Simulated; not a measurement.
MgCl2 sheet (P-4m2):

```
Cl Mg
1.0
     3.89873    0.00000    0.00000
     0.00000    3.89873    0.00000
     0.00000    0.00000   17.70000
Cl Mg
2 1
Direct
  0.50000 0.00000 0.42384
  0.00000 0.50000 0.57616
  0.00000 0.00000 0.50000
```

Task: How large are the leading components of χ(2) far below the gap, by density functional theory with PBE, without spin-orbit coupling?

Result: By program:

| component | unnamed code, PBE, with local fields (nm·pm/V) |
| --- | --- |
| xxz | 0.2 |
| yyz | 0.2 |

Sizes are given without sign. The space group P-4m2 has no centre of inversion. A semilocal gap that is too small makes χ(2) too large.

Cells made by substitution are models, which may or may not match a known phase.

What the underlying runs cost (PBE, MgCl2, 3 atoms, k-mesh 7×7×1, cutoff 420 eV), all on 4 threads of Intel Xeon 6975P-C (Granite Rapids), shared host:

| run | wall time |
| --- | --- |
| cell relaxation | 6.9 s |
| SCF and bands | 2.9 s |
| dielectric response | 1.7 min |

[Logs are printed without paths, hosts, clocks, repeated set-up lines and the standing remarks that a program may print on its own settings, such as how far it seeks lower states.]
